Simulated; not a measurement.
# The self-interstitial C_i (4-fold void) in SiC (F-43m) at charge 0, part 2 of 2

One charge state (0) of a self-interstitial in SiC (F-43m), run in a cell of 54 host atoms with 1 C put in.

Plane-wave PAW DFT, r2SCAN; relaxation and single points of a defect supercell.

So far: Starting point; Geometry, r2SCAN.

**2. Geometry, r2SCAN (continued)**

Level of this step: plane-wave PAW DFT, r2SCAN; relaxation of all atoms of a defect supercell.

The steps of the relaxation (22 of 29):

```
step  energy less that of the first step (eV)  largest force component (eV/Å)
   1                                   0.0000                          2.8746
   2                                  -1.7520                          2.1899
   4                                  -2.9084                          1.1527
   5                                  -2.8549                          1.6068
   6                                  -3.2382                          0.4515
   8                                  -3.3930                          1.8557
   9                                  -3.6300                          1.1641
  10                                  -3.8678                          2.9480
  12                                  -4.6420                          1.4533
  13                                  -4.7277                          1.1563
  14                                  -4.8463                          0.6601
  16                                  -4.9461                          0.1875
  17                                  -4.9567                          0.1689
  18                                  -4.9641                          0.1530
  20                                  -4.9908                          1.0284
  21                                  -5.0929                          0.6136
  22                                  -5.2395                          0.5643
  24                                  -5.5199                          0.9948
  25                                  -5.5526                          0.7309
  26                                  -5.5892                          0.2428
  28                                  -5.6022                          0.1827
  29                                  -5.6059                          0.0161
```

Relaxation steps 5, 20, 28 were tried and not accepted.

The atoms that moved most (Å, from the sites as typed, ahead of the random displacement, the mean shift of all atoms taken out):

```csv
atom,dx,dy,dz,length
C55,0.173,-1.240,-0.179,1.265
C2,-0.264,-0.270,0.272,0.465
Si3,0.251,0.279,-0.256,0.454
C16,0.000,0.099,-0.101,0.141
C4,0.098,0.096,-0.001,0.137
Si19,-0.057,0.056,0.057,0.098
Si7,0.006,-0.065,0.054,0.085
Si1,-0.052,-0.063,-0.004,0.082
```

The largest force component ends at 0.0161 eV/Å, within the tolerance of 0.02 eV/Å. The energy fell by 5.61 eV, counted from the randomly displaced start.

Neighbours of C55 at the end:

```csv
atom,distance (Å)
C2,1.362
Si3,1.705
Si19,1.881
C16,2.496
C4,2.498
Si1,2.633
Si7,2.642
C32,2.719
C20,2.723
```

Among the bonds that opened: C2–Si3 1.89 to 2.81 Å.

Among the atoms that came to bonding distance: C2–C55 1.36 Å (from 2.18).

**3. Levels and charges at this geometry**

This run also reports how far each state near the gap is spread.

The input, q0.point/input.yaml:

```yaml
crystal:
  checkpoint: "../q0.relax.run"
  host: checkpoint
basis:
  ecutwfc: 500
  xc_grid: 2
hamiltonian:
  xc: r2scan
kpoints:
  mp_grid: { grid: [2, 2, 2], shift: [0.5, 0.5, 0.5] }
scf:
  occupations: { method: fixed }
  max_iter: 80
output:
  forces: true
  eigenvalues: true
  charged_corrections:
    epsilon: 7.01
    static_epsilon: 10.34
    defect_position: [0.25, 0.916667, 0.25]
  eigenstates: { localisation: true }
  populations: true
  band_densities: [{ bands: [v1, v1] }, { bands: [c1, c1] }]
  write_density: true
  write_potential: true
  volumetric_format: npy
  elf: true
checkpoint:
  read: "../q0.relax.run"
  write: "../q0.point.run"
  compress: false
  write_wavefunctions: false
  write_every: 100000
```

Run with:

```
dft run input.yaml --threads 4 --pin off --max-ram 7536MiB --backend cpu --events-out ev --progress --plain --runs-dir out
```

Numbers of over 12 decimals in the logs are rounded to 6 here.

The log of the run:

```text
[...]
crystal.checkpoint: the structure is that of <dir>, a `relax` run, at its step 29: its result, under r2scan at a charge of 0 e; 55 atoms read, 0 with a starting moment; crystal.structure_sha256 for this input is
[...]
Crystal: 55 atoms, lattice volume = 558.130 Å³
Basis set: ecut = 500 eV, 14163 PW (Γ), exchange–correlation on 144×144×144 points (8 copies of the dense FFT grid, shifted against one another)
Bands: 165, of which v1, the nominal top of the filled ones, is band 110 counted from 1 (109 counted from 0)
Symmetry: 1 space group operations
[...]
k-points: 4 of 8 (time reversal used)
[...]
Stability of the state it starts from, as read at its close in the unpolarized treatment: not read negative (Ritz values of 1 − χ₀K, real part plus size of imaginary part, from 0.96 to 1.5, by its mixing steps under no symmetry)
[...]
SCF iter   1: F=—  HF=-24310.623501 eV  |F-HF|=—  |Δ(HF+E_count)|=         —  Δρ=9.29e-7  dr2=2.89e-9  dr2_τ=3.58e-10  ethr=4.16e-12  ⟨swp⟩=3.0  Hψ=1541  notcnv=0
[...]
SCF iter   2: F=-24310.623501 eV  HF=-24310.623501 eV  |F-HF|=1.20e-9  |Δ(HF+E_count)|=   2.06e-9  Δρ=5.76e-7  dr2=1.16e-9  dr2_τ=3.04e-11  ethr=1.32e-12  ⟨swp⟩=7.0  Hψ=2961  notcnv=0
SCF 1 converged in 2 iterations: F = -24310.623501 eV  dr2 = 1.16e-9
[...]
SCF converged after 2 iterations
Free energy (F): -24310.623501 eV
[...]
Internal energy: -24310.623501 eV  (E = F + TS)
E sigma→0 (E₀):  -24310.623501 eV
Fermi energy:    10.976103 eV
[...]
--- Forces (eV/Å), atoms counted from 1 ---
  atom   1  Si     0.00158146    -0.00953096     0.00228007
  atom   2  C     -0.00578916     0.01069914     0.00068868
  atom   3  Si    -0.00376070     0.00252994     0.00691443
  atom   4  C      0.00659150     0.00533302     0.00190010
  [... 11 atoms left out ...]
  atom  16  C     -0.00353603     0.00271808    -0.01198814
  [... 2 atoms left out ...]
  atom  19  Si     0.00081923    -0.00919541    -0.00357344
  atom  20  C      0.00053342     0.00390470    -0.01103368
  atom  21  Si     0.01235578     0.01203291    -0.00174644
  [... 10 atoms left out ...]
  atom  32  C      0.01393900     0.00550820    -0.00140870
  atom  33  Si     0.00240662     0.00903320    -0.01288048
  atom  34  C     -0.00748377    -0.00542247     0.00452824
  [... 20 atoms left out ...]
  atom  55  C      0.00558956    -0.00366455    -0.00108922
  max |Σ_I F_I| component: 4.35e-3 eV/Å
--- Band table (eV) ---
[...]
[... further k-points left out ...]
--- Löwdin populations: 55 sites ---
  site symbol       q [e]
     0     Si      2.8507
     1      C      4.7468
     2     Si      2.8896
     3      C      5.0021
  [... 11 atoms left out ...]
    15      C      5.0036
  [... 2 atoms left out ...]
    18     Si      2.8050
    19      C      5.0251
    20     Si      2.8809
  [... 10 atoms left out ...]
    31      C      5.0239
    32     Si      2.8820
    33      C      5.0177
  [... 20 atoms left out ...]
    54      C      4.3804
  spilling = 0.010769 (of n_electrons = 220.000000)
--- Band densities, each state counted as filled ---
  window                                       electrons  max residual (eV)  cut levels
  bands: [v1, v1]                               2.000000             3.5e-9           0
  bands: [c1, c1]                               2.000000             5.6e-5           0
```

Run time: 26 s. Hardware: 4 threads of Arm Neoverse V1, shared host; peak memory 2.4 GiB; 1.7 min of CPU time.

States next to the filling edge at the first k-point, on the run's own zero (eigenstates.tsv). The participation number counts the atoms that a state is spread over, of 55; bands count from 0.

| spin | band | energy (eV) | occupation | participation | largest share on | share |
| --- | --- | --- | --- | --- | --- | --- |
| both | 104 | 8.734 | 2.00 | 40.3 | C4 | 0.05 |
| both | 105 | 8.814 | 2.00 | 42.5 | C50 | 0.04 |
| both | 106 | 8.895 | 2.00 | 32.8 | C4 | 0.07 |
| both | 107 | 9.319 | 2.00 | 39.4 | C36 | 0.04 |
| both | 108 | 9.376 | 2.00 | 40.0 | C24 | 0.04 |
| both | 109 | 10.303 | 2.00 | 8.7 | C55 | 0.22 |
| both | 110 | 11.557 | 0.00 | 5.0 | C55 | 0.42 |
| both | 111 | 12.228 | 0.00 | 45.5 | Si3 | 0.06 |
| both | 112 | 12.397 | 0.00 | 49.6 | Si7 | 0.03 |
| both | 113 | 12.596 | 0.00 | 48.7 | Si29 | 0.03 |
| both | 114 | 13.034 | 0.00 | 49.8 | Si3 | 0.04 |

Under r2SCAN at the first k-point of a 2×2×2 shifted mesh, the highest filled state is spread over 9 of 55 atoms, and the lowest empty one, 1.25 eV above it, is spread over 5 of 55 atoms.

Valence electrons by atom (Löwdin), nearest atoms first, with the excess over far atoms of the same element, which can also hold differences between inequivalent host sites (the log counts sites from 0):

```csv
atom,distance from the centre (Å),electrons,excess
C55,1.26,4.380,-0.646
Si33,1.88,2.882,-0.011
Si21,1.88,2.881,-0.012
Si19,1.92,2.805,-0.088
Si3,2.07,2.890,-0.004
C34,2.18,5.018,-0.008
C32,2.22,5.024,-0.002
C20,2.23,5.025,-0.001
```

Smooth density of the highest filled band in the ac plane at fractional y = 0.917, through the centre.

Ten steps, logarithmic in the rise over the least value, from '_' (0.00 Å⁻³) to '@' (0.12 Å⁻³), each cell a mean:
```
__..__..::==++++++==::............________........__
________..----==--::..............________........__
__________..::::::__..----::....____________......__
____________....____..----::......____________....__
____________________....::........__________________
____________________________..::....________________
__________________________..::----::____......______
____________......______..::::----::....::::::......
..____..............____....::----::....--------::::
..____..............______....::::::....::--------::
::..____..........__________..............::--====--
--::______........____________......______..--======
--::..______......________________________..::------
::::......______..__________________________......::
----....::::::..____________________________....::--
****==..--====--..______________..__________....--++
**##**::==**++==--____....____......______......::==
++**++--**%%##**==..__......__......______......::--
::------%%@@@@%%++::__..::............____..........
______--##@@@@%%##==__..::::..__......____........__
______..++%%@@%%##==__..::::..____....____..::::..__
..______..--++****--__::::::..______....____..::..__
....____::::::::::..::----::....____________......__
....__..--==++++======--::::......________........__
```
Columns run along a (9.2 Å), rows up along c (9.2 Å).

Smooth density of the lowest empty band in the ac plane at fractional y = 0.917, through the centre.

Ten steps, logarithmic in the rise over the least value, from '_' (0.00 Å⁻³) to '@' (0.17 Å⁻³), each cell a mean:
```
::..--======--------::::::::::::::::..__..::--------
--....--====--------::::..::::::::::..__..::----====
--::____::--------::::........::::::..____..::------
--::..____..::::::::::..____....::....______..::----
--::..______..::::....________........________..::--
::....________......____________....__________....::
__......____....______________......______..........
..::::::::........__............::..____..::::::::::
::::------::::::....__..::::::::::::..__..::--------
--::::------::::::..__..::::::::::::::....::----==--
--::....::----::::..____..::::::::::::......--======
--::..__..::::::::....____..::::::::::......::--====
::......__....::::....______..::::::....____..::--==
::..__..............__________........________....::
....______........__________......______........__..
----::______........__..............__..::::::::::::
++****==::..__..........::::::::::......::::::::----
++##%%%%**--....__........::::::::....__..::::::--==
++##%%@@@@##==..________....::::::....____..::::----
--++##@@@@%%**--..__________..::::....______....::::
::--++##%%%%**==..____________..::....________....::
..::..--==++++==::____________........__________....
..::--::....::::..____..............____......::::..
..::======::::........::::::::::::::____..::::----::
```
Columns run along a (9.2 Å), rows up along c (9.2 Å).

ELF in the ac plane at fractional y = 0.917, through the centre. It is the smooth field of the valence electrons, not physical close to the nuclei.

Values, 13 rows by 16 columns, each cell a mean:
```
0.42 0.47 0.25 0.07 0.10 0.32 0.47 0.38 0.14 0.07 0.22 0.42 0.40 0.18 0.06 0.18
0.16 0.25 0.20 0.09 0.07 0.10 0.20 0.26 0.16 0.08 0.09 0.17 0.24 0.18 0.09 0.09
0.34 0.25 0.23 0.21 0.29 0.35 0.26 0.25 0.23 0.26 0.35 0.30 0.25 0.23 0.24 0.35
0.68 0.47 0.23 0.18 0.37 0.67 0.57 0.30 0.19 0.28 0.55 0.63 0.38 0.19 0.22 0.47
0.49 0.50 0.25 0.08 0.17 0.47 0.59 0.39 0.13 0.11 0.33 0.53 0.46 0.20 0.09 0.23
0.23 0.25 0.19 0.07 0.05 0.12 0.26 0.25 0.11 0.05 0.09 0.20 0.26 0.21 0.18 0.20
0.42 0.34 0.24 0.18 0.20 0.21 0.20 0.23 0.20 0.19 0.24 0.21 0.23 0.28 0.34 0.38
0.35 0.25 0.18 0.20 0.40 0.61 0.45 0.25 0.21 0.31 0.56 0.54 0.31 0.23 0.28 0.34
0.37 0.39 0.25 0.11 0.26 0.62 0.67 0.37 0.12 0.17 0.47 0.67 0.49 0.18 0.10 0.24
0.23 0.55 0.68 0.59 0.22 0.20 0.34 0.29 0.11 0.05 0.14 0.31 0.33 0.17 0.05 0.06
0.09 0.20 0.44 0.76 0.58 0.16 0.14 0.22 0.16 0.12 0.14 0.17 0.23 0.19 0.12 0.13
0.52 0.23 0.17 0.29 0.40 0.35 0.27 0.25 0.23 0.29 0.48 0.42 0.27 0.22 0.25 0.45
0.76 0.59 0.20 0.09 0.23 0.56 0.62 0.37 0.17 0.23 0.56 0.70 0.45 0.18 0.18 0.46
```
Columns run along a (9.2 Å), rows up along c (9.2 Å).

From the caveats of place-levels on the r2SCAN run of this state at a 2×2×2 shifted mesh, each cut to its opening words:

- charge 0: its alignment with the host at atomic sites is doubtful: the mean over the far sites moves by +0.0817 eV from their farther parts to their nearer, more than [...]

**4. Results**

```
charge                                                                 : 0
total moment                                                           : none, the run has no spin polarisation
energy gained in the first finished relaxation of this state as set up : 5.61 eV, from the start as set up
largest displacement from the places given at the start                : 1.26 Å
neighbours of C55                                                      : C 1.36, Si 1.70, Si 1.88, C 2.50, C 2.50, Si 2.63, Si 2.64 Å
highest filled state at the first k-point                              : spread over 9 of 55 atoms
lowest empty state at the first k-point                                : 1.25 eV above it, spread over 5 of 55 atoms
```

At charge 0 the cell relaxes by 5.61 eV from its start (a figure that depends in part on that start) in its first finished relaxation; after the last one (r2SCAN) atoms stand up to 1.26 Å from the places given at the start; at the first k-point the highest filled state is spread over 9 of 55 atoms and the lowest empty one lies 1.25 eV above it. place-levels (r2SCAN) holds charge 0 at 0 μB, and puts (0/−2) at 1.71 eV (with band filling) above the valence top, with a gap of 1.71 eV. The energy fell by 5.606 eV from the randomly displaced start; against the sites as typed, C55 ends farthest off, by 1.26 Å, once the mean shift is taken out. C55 ends 1.26 Å from where it was put, so the defect's name tells the start alone. What this leaves open: r2SCAN makes the gap too small and tends to spread out bound carriers.

[Logs are printed without paths, hosts, clocks, repeated set-up lines and the standing remarks that a program may print on its own settings, such as how far it seeks lower states.]

[Hosts, paths, dates, database ids (printed as entryN), source tags and the programs' standing remarks are cut or masked in the printed files.]

[A defect's name tells the site on which it was built; relaxed atoms can leave that site.]

[For some hosts the program warned that the k-mesh of the response run may be too coarse for force constants and the static dielectric constant; such warnings are not shown here.]
